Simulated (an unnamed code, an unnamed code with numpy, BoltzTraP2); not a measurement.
**How the level of theory moves the band edges of MgI2**

Wanted: gap, extrema and masses of MgI2 under several levels of theory at one cell.

Calculated with the unnamed code; DFT LDA, scalar-relativistic, plane waves, PAW, in the first sound run; inputs show where later runs differ.

The database entry behind the starting cell has ideal inner coordinates that were not refined, so it need not match the best structure at ambient conditions.

### 1. The starting structure

The structure is trigonal, space group P-3m1 (No. 164). Conventional cell: a = 4.140 Å, b = 4.140 Å, c = 6.880 Å, α = 90.00°, β = 90.00°, γ = 120.00°. Nearest to Mg lie 6 I at 2.94 Å. Nearest to I lie 3 Mg at 2.94 Å. Farther neighbours and most contacts between anions are not listed.

### 2. Run at the given cell

The cell keeps its given size, so that the results do not carry the functional's error in volume. The ions relax in it.

Contents of input.yaml:

```yaml
crystal:
  lattice:
    - [4.14, 0.0, 0.0]
    - [-2.07, 3.585345, 0.0]
    - [0.0, 0.0, 6.88]
  atoms:
    - { symbol: Mg, position: [0.0, 0.0, 0.0] }
    - { symbol: I, position: [0.333333, 0.666667, 0.25] }
    - { symbol: I, position: [0.666667, 0.333333, 0.75] }
kpoints:
  mp_grid: { grid: [6, 6, 4] }
hamiltonian:
  xc: lda
scf:
  occupations: { method: gaussian, width: 0.02 }
output:
  forces: true
  stress: true
  eigenvalues: true
  populations: true
relax:
  adjacent_minimum: "off"
  f_tol: 0.001
  max_steps: 60
```

Command:

```bash
$ dft run input.yaml --threads 2 --pin off --max-ram 5120MiB --backend cpu --events-out ev --progress --plain --runs-dir out
```

Numbers of over 12 decimals in the logs are rounded to 6 here.

The program printed:

```text
[...]
F+E_penalty+E_count = -16616.52019123 eV   max|allowed force component| = 6.660e-4 eV/Å
  atoms:
    - { symbol: Mg, position: [0, 0, 0.0] }
    - { symbol: I, position: [0.333333, 0.666667, 0.238822] }
    - { symbol: I, position: [0.666667, 0.333333, 0.761178] }
--- Löwdin populations: 3 sites ---
  site symbol       q [e]
     0     Mg      8.6427
     1      I     17.5628
     2      I     17.5628
  spilling = 0.005267 (of n_electrons = 44.000000)
[key lines of the parts left out:]
SCF converged after 3 iterations
Free energy (F): -16616.520191 eV
Fermi energy:    6.396614 eV
P = ⅓ Tr σ = -0.9123 GPa (-9.123 kbar)
```

Wall time 3 s (2 threads of AMD EPYC 9R45, shared host); peak memory 0.45 GiB; 5.5 s of CPU time.

The steps of the relaxation:

```
step  energy less that of the first step (eV)  largest force component (eV/Å)
   1                                   0.0000                          0.3753
   2                                  -0.0183                          0.2437
   3                                  -0.0293                          0.0225
   4                                  -0.0294                          0.0006
   5                                  -0.0294                          0.0007
```

The run keeps the 12 symmetry operations that it works with, so distortions that break them were not tested.

The atoms that moved most (Å):

```
atom     dx     dy      dz  length
  I2  0.000  0.000  -0.077   0.077
  I3  0.000  0.000   0.077   0.077
```

Final coordinates:

```xyz
3
Lattice="4.1400 0.0000 0.0000 -2.0700 3.5853 0.0000 0.0000 0.0000 6.8800" Properties=species:S:1:pos:R:3 pbc="T T T"
Mg    0.0000    0.0000    0.0000
I     0.0000    2.3902    1.6431
I     2.0700    1.1951    5.2369
```

Numbers from this step:

```
free energy                         : -16616.5202 eV
pressure                            : -0.9123 GPa
energy per atom                     : -5538.8401 eV
volume per atom                     : 34.04 Å³
VBM k                               : 0, 0, 0
CBM k                               : 0, -0.5, 0.25
gap on the ground-state mesh        : 3.402 eV
direct gap on the ground-state mesh : 3.508 eV
```

The relaxation ends 9.8 meV an atom lower, with a largest force component of 6.7e-4 eV/Å.

### 3. Curvature at the band edges

The curvature is taken from levels at small steps around each extremum, in 13 directions and at two step lengths.

Contents of input.yaml:

```yaml
crystal:
  lattice:
    - [4.1399999009, 0.0, 0.0]
    - [-2.0699999504, 3.5853450858, 0.0]
    - [0.0, 0.0, 6.88]
  atoms:
    - { symbol: Mg, position: [0.0, 0.0, 0.0] }
    - { symbol: I, position: [0.3333333333, 0.6666666667, 0.2388216025] }
    - { symbol: I, position: [0.6666666667, 0.3333333333, 0.7611783975] }
kpoints:
  mp_grid: { grid: [6, 6, 4] }
hamiltonian:
  xc: lda
scf:
  occupations: { method: gaussian, width: 0.01 }
  n_extra_bands: 9
output:
  eigenvalues: true
  eigenstates:
    kpoints:
      - [0.0, -0.529256379, 0.315943387]
      - [0.005271212, -0.531891985, 0.315943387]
      - [0.0, -0.524691376, 0.315943387]
      - [0.0, -0.529256379, 0.324703275]
      - [0.003727309, -0.52789209, 0.315943387]
      - [0.003727309, -0.534347979, 0.315943387]
      - [0.003727309, -0.531120034, 0.322137564]
      - [0.003727309, -0.531120034, 0.309749211]
      [... 204 more points cut here ...]
checkpoint:
  read: start.run
  write: ck
  compress: false
  write_wavefunctions: false
  write_every: 100000
```

The program printed:

```text
[...]
Crystal: 3 atoms, lattice volume = 102.122 Å³
Basis set: ecut = 420 eV, 1979 PW (Γ)
Bands: 31, of which v1, the nominal top of the filled ones, is band 22 counted from 1 (21 counted from 0)
Symmetry: 12 space group operations
[...]
k-points: 24 of 144
[...]
--- Band table (eV; the first three rows and the last of 24) ---
  k-point 0: bands = [... 18 lower, 4.2177, 4.6095, 4.6095, 4.6960, 8.2038, 9.3016, 11.3088, 11.3088, ... 5 higher]
  k-point 1: bands = [... 18 lower, 4.2558, 4.2558, 4.5698, 4.5698, 8.7347, 9.3505, 11.2159, 11.2159, ... 5 higher]
  k-point 2: bands = [... 18 lower, 4.3076, 4.3076, 4.5163, 4.5163, 9.1929, 9.3823, 11.1365, 11.1365, ... 5 higher]
  k-point 23: bands = [... 18 lower, 1.8476, 2.4381, 4.1332, 4.1332, 9.4721, 10.3975, 10.3975, 11.8854, ... 5 higher]
[key lines of the parts left out:]
SCF converged after 3 iterations
Free energy (F): -16616.520191 eV
Fermi energy:    6.396693 eV
```

Wall time 4.2 s (2 threads); peak memory 0.59 GiB; 8.2 s of CPU time.

Numbers from this step:

```
gap                             : 3.374 eV
least direct gap at the extrema : 3.508 eV
```

Principal masses from central differences at 0.008 and 0.03 1/Å; none where several bands meet, where no mass tensor could be fitted or where the gap at the point is too small for a parabola. Band extrema:

```
      band          point      k1      k2      k3  valleys in the zone  degeneracy  E - E_VBM (eV)  direct gap there (eV)  m1 (m_e)  m2 (m_e)  m3 (m_e)  DOS mass of one valley (m_e)  conductivity mass (m_e)  non-parabolicity (1/eV)
conduction  (0,0.47,0.32)       0  0.4707  0.3159                    6           1           3.374                  3.995     0.256     0.665     0.958                         0.547                    0.465                        -
conduction              Γ       0       0       0                    1           1           3.508                  3.508     0.208     0.208     0.267                         0.226                    0.224                        -
conduction              K  0.3333  0.3333       0                    2           1           3.833                  5.061     0.438     0.866     0.866                          0.69                    0.653                        -
   valence              Γ       0       0       0                    1           1               0                  3.508      0.23      6.65      6.69                          2.17                    0.645                        -
```

The refined gap is 3.374 eV, 27 meV under the value on the ground-state mesh, which misses an extremum. Spin–orbit coupling is left out, and with these heavy atoms it can move the edges and change the masses.

### 4. Self-consistent run, PBE with spin–orbit coupling

This step: DFT PBE, spin-orbit coupling, plane waves, PAW (unnamed code).

input.yaml, the sections that differ from step 3:

```yaml
hamiltonian:
  xc: pbe
  pseudopotentials: { kind: paw_fr }
scf:
  occupations: { method: gaussian, width: 0.01 }
output:
  forces: true
  stress: true
  eigenvalues: true
  populations: true
magnetization:
  noncollinear: true
  spin_orbit: true
# crystal, kpoints: as in step 3
# checkpoint: removed
```

The program printed:

```text
[...]
non-collinear run that drives no moment, with spin-orbit: no starting moment large enough to seed its density (crystal.atoms[].spin), no starting occupations that ask for one, no magnetisation constraint and no magnetic field, so the semilocal B_xc is pinned to zero
Crystal: 3 atoms, lattice volume = 102.122 Å³
[...]
k-point 2: bands = [... 40 lower, 4.9096, 4.9096, 5.1325, 5.1325, 9.6701, 9.6701, 9.8290, 9.8290, ... 6 higher]
  k-point 23: bands = [... 40 lower, 4.3256, 4.3256, 4.5286, 4.5286, 9.8524, 9.8524, 10.7963, 10.7963, ... 6 higher]
--- Löwdin populations: 3 sites ---
  site symbol       q [e]
     0     Mg      8.6334
     1      I     17.5693
     2      I     17.5693
  spilling = 0.005181 (of n_electrons = 44.000000)
[key lines of the parts left out:]
SCF converged after 9 iterations
Magnetization: |M| = 0.0000 μB,  M = (+0.0000, +0.0000, +0.0000) μB
Free energy (F): -16958.880129 eV
Fermi energy:    6.906829 eV
P = ⅓ Tr σ = 1.8555 GPa (18.555 kbar)
```

Elapsed: 4.6 s, on 2 threads; peak memory 0.69 GiB.

Numbers from this step:

```
free energy                         : -16958.8801 eV
pressure                            : 1.855 GPa
energy per atom                     : -5652.9600 eV
gap on the ground-state mesh        : 3.233 eV
direct gap on the ground-state mesh : 3.464 eV
```

At this level the gap is 3.23 eV on the k-mesh of the self-consistent run, which can miss the band edges.

### 5. Curvature at the band edges, PBE with spin–orbit coupling

input.yaml, the sections that differ from step 4:

```yaml
scf:
  occupations: { method: gaussian, width: 0.01 }
  n_extra_bands: 18
output:
  eigenvalues: true
  eigenstates:
    kpoints:
      - [0.0, -0.529023201, 0.311421926]
      - [0.005271212, -0.531658807, 0.311421926]
      - [0.0, -0.524458198, 0.311421926]
      - [0.0, -0.529023201, 0.320181814]
      - [0.003727309, -0.527658911, 0.311421926]
      - [0.003727309, -0.5341148, 0.311421926]
      - [0.003727309, -0.530886856, 0.317616102]
      - [0.003727309, -0.530886856, 0.30522775]
      [... 204 more points cut here ...]
checkpoint:
  read: start.run
  write: ck
  compress: false
  write_wavefunctions: false
  write_every: 100000
# crystal, kpoints, hamiltonian, magnetization: as in step 4
```

The program printed:

```text
[...]
k-point 0: bands = [... 40 lower, 5.2275, 5.2275, 5.2903, 5.2903, 8.7547, 8.7547, 9.7363, 9.7363, ... 14 higher]
  k-point 1: bands = [... 40 lower, 4.8589, 4.8589, 5.1868, 5.1868, 9.2497, 9.2497, 9.7876, 9.7876, ... 14 higher]
  k-point 2: bands = [... 40 lower, 4.9096, 4.9096, 5.1325, 5.1325, 9.6700, 9.6700, 9.8289, 9.8289, ... 14 higher]
  k-point 23: bands = [... 40 lower, 4.3256, 4.3256, 4.5286, 4.5286, 9.8524, 9.8524, 10.7963, 10.7963, ... 14 higher]
[key lines of the parts left out:]
SCF converged after 3 iterations
Magnetization: |M| = 0.0000 μB,  M = (+0.0000, +0.0000, +0.0000) μB
Free energy (F): -16958.880143 eV
Fermi energy:    6.906820 eV
```

Elapsed: 47 s, on 2 threads; peak memory 1.4 GiB.

This step gave:

- gap: 3.209 eV
- valence splittings: 0.0628, 0.4725 eV below the top, at the valence-band maximum
- least direct gap at the extrema: 3.464 eV

Principal masses from central differences at 0.008 and 0.03 1/Å; none where several bands meet, where no mass tensor could be fitted or where the gap at the point is too small for a parabola. Band extrema:

```
      band          point      k1      k2      k3  valleys in the zone  degeneracy  E - E_VBM (eV)  direct gap there (eV)  m1 (m_e)  m2 (m_e)  m3 (m_e)  DOS mass of one valley (m_e)  conductivity mass (m_e)  non-parabolicity (1/eV)
conduction  (0,0.47,0.31)       0   0.471  0.3114                    6           2           3.209                  3.905     0.264     0.678      1.05                         0.572                    0.482                        -
conduction              Γ       0       0       0                    1           2           3.464                  3.464     0.219     0.219     0.289                          0.24                    0.238                        -
conduction              K  0.3333  0.3333       0                    2           2            3.66                  5.071     0.453     0.917     0.917                         0.725                    0.684                        -
   valence              Γ       0       0       0                    1           2               0                  3.464     0.305      1.24      1.24                         0.778                    0.613                        -
```

The gap goes from 3.37 eV at the first level to 3.21 eV.

### 6. Self-consistent run, PBEsol

The same cell under PBEsol, with the cutoff that its files recommend.

This step: DFT PBEsol, scalar-relativistic, plane waves, PseudoDojo norm-conserving pseudopotentials (unnamed code).

input.yaml, the sections that differ from step 5:

```yaml
hamiltonian:
  xc: pbesol
  pseudopotentials: { kind: nc, accuracy: standard }
scf:
  occupations: { method: gaussian, width: 0.01 }
output:
  forces: true
  stress: true
  eigenvalues: true
  populations: true
# crystal, kpoints: as in step 5
# magnetization: removed
# checkpoint: removed
```

The program printed:

```text
[...]
Crystal: 3 atoms, lattice volume = 102.122 Å³
Basis set: ecut = 1142.878222 eV, 8989 PW (Γ), exchange–correlation on 96×96×160 points (8 copies of the dense FFT grid, shifted against one another)
Bands: 16, of which v1, the nominal top of the filled ones, is band 12 counted from 1 (11 counted from 0)
[... 1 set-up line as in the run before ...]
[...]
k-points: 24 of 144
[...]
k-point 1: bands = [... 8 lower, 2.8132, 2.8132, 3.1295, 3.1295, 7.4257, 7.9539, 9.8159, 9.8159]
  k-point 2: bands = [... 8 lower, 2.8643, 2.8643, 3.0766, 3.0766, 7.8647, 7.9928, 9.7373, 9.7373]
  k-point 23: bands = [... 8 lower, 0.4056, 1.0019, 2.6908, 2.6908, 8.1330, 9.0095, 9.0095, 10.5628]
--- Löwdin populations: 3 sites ---
  site symbol       q [e]
     0     Mg      8.6645
     1      I      7.5468
     2      I      7.5468
  spilling = 0.010079 (of n_electrons = 24.000000)
[key lines of the parts left out:]
SCF converged after 7 iterations
Free energy (F): -2321.870018 eV
Fermi energy:    5.002243 eV
P = ⅓ Tr σ = 0.3468 GPa (3.468 kbar)
```

The job ended after 2.1 s (2 threads; peak memory 0.61 GiB).

This step gave:

```yaml
free_energy: -2321.8700 eV
pressure: 0.3468 GPa
energy_per_atom: -773.9567 eV
gap_on_the_ground_state_mesh: 3.497 eV
direct_gap_on_the_ground_state_mesh: 3.660 eV
```

At this level the gap is 3.50 eV on the k-mesh of the self-consistent run, which can miss the band edges.

### 7. Curvature at the band edges, PBEsol

input.yaml, the sections that differ from step 6:

```yaml
scf:
  occupations: { method: gaussian, width: 0.01 }
  n_extra_bands: 9
output:
  eigenvalues: true
  eigenstates:
    kpoints:
      - [0.0, -0.52859706, 0.311381658]
      - [0.005271212, -0.531232666, 0.311381658]
      - [0.0, -0.524032057, 0.311381658]
      - [0.0, -0.52859706, 0.320141546]
      - [0.003727309, -0.52723277, 0.311381658]
      - [0.003727309, -0.533688659, 0.311381658]
      - [0.003727309, -0.530460715, 0.317575834]
      - [0.003727309, -0.530460715, 0.305187482]
      [... 204 more points cut here ...]
checkpoint:
  read: start.run
  write: ck
  compress: false
  write_wavefunctions: false
  write_every: 100000
# crystal, kpoints, hamiltonian: as in step 6
```

The program printed:

```text
[...]
Crystal: 3 atoms, lattice volume = 102.122 Å³
Basis set: ecut = 1142.878222 eV, 8989 PW (Γ)
Bands: 21, of which v1, the nominal top of the filled ones, is band 12 counted from 1 (11 counted from 0)
[... 1 set-up line as in the run before ...]
[...]
k-points: 24 of 144
[...]
--- Band table (eV; the first three rows and the last of 24) ---
  k-point 0: bands = [... 8 lower, 2.7755, 3.1690, 3.1690, 3.2536, 6.9138, 7.9013, 9.9079, 9.9079, ... 5 higher]
  k-point 1: bands = [... 8 lower, 2.8132, 2.8132, 3.1295, 3.1295, 7.4258, 7.9539, 9.8159, 9.8159, ... 5 higher]
  k-point 2: bands = [... 8 lower, 2.8644, 2.8644, 3.0766, 3.0766, 7.8648, 7.9929, 9.7374, 9.7374, ... 5 higher]
  k-point 23: bands = [... 8 lower, 0.4056, 1.0020, 2.6908, 2.6908, 8.1331, 9.0095, 9.0095, 10.5632, ... 5 higher]
[key lines of the parts left out:]
SCF converged after 3 iterations
Free energy (F): -2321.870200 eV
Fermi energy:    5.002284 eV
```

Run time: 12 s. Hardware: 2 threads; peak memory 1.2 GiB; 23 s of CPU time.

Numbers from this step:

| Property | Result |
| --- | --- |
| free energy | -2321.8702 eV |
| gap | 3.473 eV |
| least direct gap at the extrema | 3.660 eV |

Principal masses from central differences at 0.008 and 0.03 1/Å; none where several bands meet, where no mass tensor could be fitted or where the gap at the point is too small for a parabola. Band extrema:

```
      band          point      k1      k2      k3  valleys in the zone  degeneracy  E - E_VBM (eV)  direct gap there (eV)  m1 (m_e)  m2 (m_e)  m3 (m_e)  DOS mass of one valley (m_e)  conductivity mass (m_e)  non-parabolicity (1/eV)
conduction  (0,0.47,0.31)       0  0.4714  0.3114                    6           1           3.473                  4.088     0.254     0.673     0.999                         0.555                    0.467                        -
conduction              Γ       0       0       0                    1           1            3.66                   3.66     0.213     0.213      0.28                         0.233                    0.231                        -
conduction              K  0.3333  0.3333       0                    2           1           3.942                   5.16     0.442     0.872     0.873                         0.695                    0.658                        -
   valence              Γ       0       0       0                    1           1               0                   3.66     0.237      6.58      6.58                          2.17                    0.663                        -
```

The gap goes from 3.37 eV at the first level to 3.47 eV.

### 8. The levels side by side

This step: a comparison of the levels above (unnamed code with numpy post-processing).

Conductivity masses. Electrons: from the curvature at the edge. Holes: thermal values at 300 K, over all valleys and branches. CPU times add up the ground-state, band and mass runs of each level on shared hosts; where the first level's ground state is a relaxation, they do not compare like with like.

```
                                              level  gap (eV)  VBM                  CBM  electron conductivity mass (mₑ)  hole conductivity mass (mₑ)  CPU (s)
                                           LDA, PAW     3.374    Γ  k = (0, 0.47, 0.32)                            0.465                         1.21       29
                      PBE, spin-orbit coupling, PAW     3.209    Γ  k = (0, 0.47, 0.31)                            0.482                         1.32      265
PBEsol, PseudoDojo norm-conserving pseudopotentials     3.473    Γ  k = (0, 0.47, 0.31)                            0.467                         1.23       68
```

### 9. Summary of results

| Quantity | Value |
| --- | --- |
| LDA, PAW | gap 3.37 eV, Γ to k = (0, 0.47, 0.32), electron conductivity mass 0.465 mₑ |
| PBE, spin-orbit coupling, PAW | gap 3.21 eV, Γ to k = (0, 0.47, 0.31), electron conductivity mass 0.482 mₑ |
| PBEsol, PseudoDojo norm-conserving pseudopotentials | gap 3.47 eV, Γ to k = (0, 0.47, 0.31), electron conductivity mass 0.467 mₑ |

**Reading.** The electron mass stays between 0.465 and 0.482 mₑ. At the common cell the levels leave pressures from -0.9 to 1.9 GPa; each relaxed on its own would give another gap. The widest gap comes from a level without spin–orbit coupling, which acts on the edges that have heavy-atom p or d character. Every level here is semilocal, and such functionals tend to give gaps that are too small, so their spread is no measure of the error. All levels share one cell, so the differences come from the level of theory, with the cutoffs and files that go with it. The order of the valleys is fragile: by their volume potentials in LDA the Γ valley drops below the k = (0, 0.47, 0.32) valley at a volume change of about +4.9 %.

[Launcher and loader lines and one remark on files are left out of these logs.]

[Logs are printed without paths, hosts, clocks, repeated set-up lines and the standing remarks that a program may print on its own settings, such as how far it seeks lower states.]

[Hosts, paths, dates, database ids (printed as entryN), source tags and the programs' standing remarks are cut or masked in the printed files.]
